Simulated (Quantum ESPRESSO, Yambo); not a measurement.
# Cu2O (Cuprite): G0W0 in Yambo against the screening cutoff, part 2 of 2

Aim: move the screening cutoff of a G0W0 run on Cu2O (Cuprite) over a wide range.

Yambo 5.3.0; LDA and many-body steps on it, plane waves. Known limits of the many-body steps: not at the basis limit; d shell near the gap, gap tends to lie low; coarse k mesh.

So far. Step 2 (2 Ha): The gap on the mesh goes from 0.51 eV to 1.33 eV, a correction of +0.82 eV. Step 3 (3 Ha): Against the run before, the gap moves by +0.024 eV.

The database entry behind the starting cell differs from later determinations by our own check (0.1 to 0.3 % short, probably kX units), so it need not match the best structure at ambient conditions.

In doubt: a PseudoDojo file used here is known to give poor structures and forces, which bears on pressures, cells, forces and phonons.

## Step 4: 6 Ha

Level of this step: G0W0 on LDA, plane waves, norm-conserving pseudopotentials (Yambo).

gw9.in

```
HF_and_locXC
gw0
dyson
ppa
em1d
rim_cut
RandQpts= 1000000
RandGvec= 1 RL
EXXRLvcs= 76 Ry
VXCRLvcs= 304 Ry
Chimod= "HARTREE"
% BndsRnXp
 1 | 125 |
%
NGsBlkXp= 12 Ry
% LongDrXp
 1 | 1 | 1 |
%
% GbndRnge
 1 | 125 |
%
DysSolver= "n"
ExtendOut
PPAPntXp= 27.21138 eV
% QPkrange
 1 | 1 | 43 | 46 |
%
```

On the command line:

```
> OMP_NUM_THREADS=2 mpirun -n 4 yambo -F gw9.in -J gw9 -C gw9 > gw9.log
```

What it wrote:

```text
 Yambo, version 5.3.0

 [02] CORE Variables Setup
 =========================

  [... cell, symmetries and grids as in the set-up ...]

  [02.05] Energies & Occupations
  ==============================

  [X] === General ===
  [X] Electronic Temperature                        :  0.000000  0.000000 [eV K]
  [X] Bosonic    Temperature                        :  0.000000  0.000000 [eV K]
  [X] Finite Temperature mode                       : no
  [X] El. density                                   :  0.11383E+25 [cm-3]
[...]
Sc/G damping                                     :  0.100000 ev
   Sc bands terminator                              : no
   Sx RL components                                 :   5887

   QP @ state[ 1 ] K range                          :  1  1
   QP @ state[ 1 ] b range                          :   43   46
   GF energies kind                                 : Slater exchange(X)+Perdew & Wang(C)
   GF WF`s kind                                     : Slater exchange(X)+Perdew & Wang(C)
   Xs energies kind                                 : Slater exchange(X)+Perdew & Wang(C)
   Xs WF`s kind                                     : Slater exchange(X)+Perdew & Wang(C)

 [11] Game Over & Game summary
```

This step gave:

```
G0W0 gap on the points computed              : 1.361 eV
starting gap on the mesh                     : 0.5079 eV
k of the valence top                         : 0, 0, 0
k of the conduction bottom                   : 0, 0, 0
least direct G0W0 gap on the computed points : 1.361 eV
```

Against the run before, the gap moves by +0.010 eV.

## Step 5: 7.5 Ha

gw10.in

```
HF_and_locXC
gw0
dyson
ppa
em1d
rim_cut
RandQpts= 1000000
RandGvec= 1 RL
EXXRLvcs= 76 Ry
VXCRLvcs= 304 Ry
Chimod= "HARTREE"
% BndsRnXp
 1 | 125 |
%
NGsBlkXp= 15 Ry
% LongDrXp
 1 | 1 | 1 |
%
% GbndRnge
 1 | 125 |
%
DysSolver= "n"
ExtendOut
PPAPntXp= 27.21138 eV
% QPkrange
 1 | 1 | 43 | 46 |
%
```

On the command line:

```
> OMP_NUM_THREADS=2 mpirun -n 4 yambo -F gw10.in -J gw10 -C gw10 > gw10.log
```

What it wrote:

```text
 Yambo, version 5.3.0

 [02] CORE Variables Setup
 =========================

  [... cell, symmetries and grids as in the set-up ...]

  [02.05] Energies & Occupations
  ==============================

  [X] === General ===
  [X] Electronic Temperature                        :  0.000000  0.000000 [eV K]
  [X] Bosonic    Temperature                        :  0.000000  0.000000 [eV K]
  [X] Finite Temperature mode                       : no
  [X] El. density                                   :  0.11383E+25 [cm-3]
[...]
Sc/G damping                                     :  0.100000 ev
   Sc bands terminator                              : no
   Sx RL components                                 :   5887

   QP @ state[ 1 ] K range                          :  1  1
   QP @ state[ 1 ] b range                          :   43   46
   GF energies kind                                 : Slater exchange(X)+Perdew & Wang(C)
   GF WF`s kind                                     : Slater exchange(X)+Perdew & Wang(C)
   Xs energies kind                                 : Slater exchange(X)+Perdew & Wang(C)
   Xs WF`s kind                                     : Slater exchange(X)+Perdew & Wang(C)

 [11] Game Over & Game summary
```

Numbers from this step:

```
G0W0 gap on the points computed              : 1.369 eV
starting gap on the mesh                     : 0.5079 eV
k of the valence top                         : 0, 0, 0
k of the conduction bottom                   : 0, 0, 0
least direct G0W0 gap on the computed points : 1.369 eV
```

Against the run before, the gap moves by +0.008 eV.

## Step 6: 9.5 Ha

gw11.in

```
HF_and_locXC
gw0
dyson
ppa
em1d
rim_cut
RandQpts= 1000000
RandGvec= 1 RL
EXXRLvcs= 76 Ry
VXCRLvcs= 304 Ry
Chimod= "HARTREE"
% BndsRnXp
 1 | 125 |
%
NGsBlkXp= 19 Ry
% LongDrXp
 1 | 1 | 1 |
%
% GbndRnge
 1 | 125 |
%
DysSolver= "n"
ExtendOut
PPAPntXp= 27.21138 eV
% QPkrange
 1 | 1 | 43 | 46 |
%
```

On the command line:

```
> OMP_NUM_THREADS=2 mpirun -n 4 yambo -F gw11.in -J gw11 -C gw11 > gw11.log
```

What it wrote:

```text
 Yambo, version 5.3.0

 [02] CORE Variables Setup
 =========================

  [... cell, symmetries and grids as in the set-up ...]

  [02.05] Energies & Occupations
  ==============================

  [X] === General ===
  [X] Electronic Temperature                        :  0.000000  0.000000 [eV K]
  [X] Bosonic    Temperature                        :  0.000000  0.000000 [eV K]
  [X] Finite Temperature mode                       : no
  [X] El. density                                   :  0.11383E+25 [cm-3]
[...]
Sc/G damping                                     :  0.100000 ev
   Sc bands terminator                              : no
   Sx RL components                                 :   5887

   QP @ state[ 1 ] K range                          :  1  1
   QP @ state[ 1 ] b range                          :   43   46
   GF energies kind                                 : Slater exchange(X)+Perdew & Wang(C)
   GF WF`s kind                                     : Slater exchange(X)+Perdew & Wang(C)
   Xs energies kind                                 : Slater exchange(X)+Perdew & Wang(C)
   Xs WF`s kind                                     : Slater exchange(X)+Perdew & Wang(C)

 [11] Game Over & Game summary
```

Numbers from this step:

| Item | Value |
| --- | --- |
| G0W0 gap on the points computed | 1.389 eV |
| starting gap on the mesh | 0.5079 eV |
| k of the valence top | 0, 0, 0 |
| k of the conduction bottom | 0, 0, 0 |
| least direct G0W0 gap on the computed points | 1.389 eV |

Against the run before, the gap moves by +0.020 eV.

## Step 7: Side by side

| run | mesh | bands | screening cutoff (eV) | DFT gap (eV) | gap on the mesh (eV) | direct (eV) |
| --- | --- | --- | --- | --- | --- | --- |
| 2 Ha | 4×4×4 | 125 | 54.4 | 0.508 | 1.327 | 1.327 |
| 3 Ha | 4×4×4 | 125 | 81.6 | 0.508 | 1.351 | 1.351 |
| 6 Ha | 4×4×4 | 125 | 163.3 | 0.508 | 1.361 | 1.361 |
| 7.5 Ha | 4×4×4 | 125 | 204.1 | 0.508 | 1.369 | 1.369 |
| 9.5 Ha | 4×4×4 | 125 | 258.5 | 0.508 | 1.389 | 1.389 |

## Step 8: Results

* 2 Ha: 1.327 eV
* 3 Ha: 1.351 eV
* 6 Ha: 1.361 eV
* 7.5 Ha: 1.369 eV
* 9.5 Ha: 1.389 eV
* known limits: not at the basis limit; d shell near the gap, gap tends to lie low; coarse k mesh

The setting moved: screening cutoff. From 2 Ha to 9.5 Ha the gap moves by +0.06 eV. The last step still moves it by +0.020 eV. Bands and screening cutoff are coupled, so a series along one setting does not show full convergence. Bands and cutoff are finite, so the gap is not at the basis limit. The miss can reach some tenths of an eV and take either sign; the mesh is an error of its own. In the G0W0 runs levels were corrected at 1 k point alone, so a gap called «on the mesh» is the least over those, and an edge elsewhere would be missed. The 4×4×4 mesh is coarse for this cell, which bears on the long-range parts of exchange and screening. A d shell, filled or nearly so, lies near the gap. One-shot GW converges very slowly in bands there, not always from below, and on a semilocal start the gap tends to come out low; starts rich in exact exchange can overshoot instead.

[Paths, hosts, dates, memory and timing lines, banners, echoed tables and standing remarks are left out of the program output.]

[Logs are printed without paths, hosts, clocks, repeated set-up lines and the standing remarks that a program may print on its own settings, such as how far it seeks lower states.]

[Runs of the session that timed out or met a known fault of the program may be left out.]

[Hosts, paths, dates, database ids (printed as entryN), source tags and the programs' standing remarks are cut or masked in the printed files.]

[This study's Quantum ESPRESSO runs used version 7.5.]
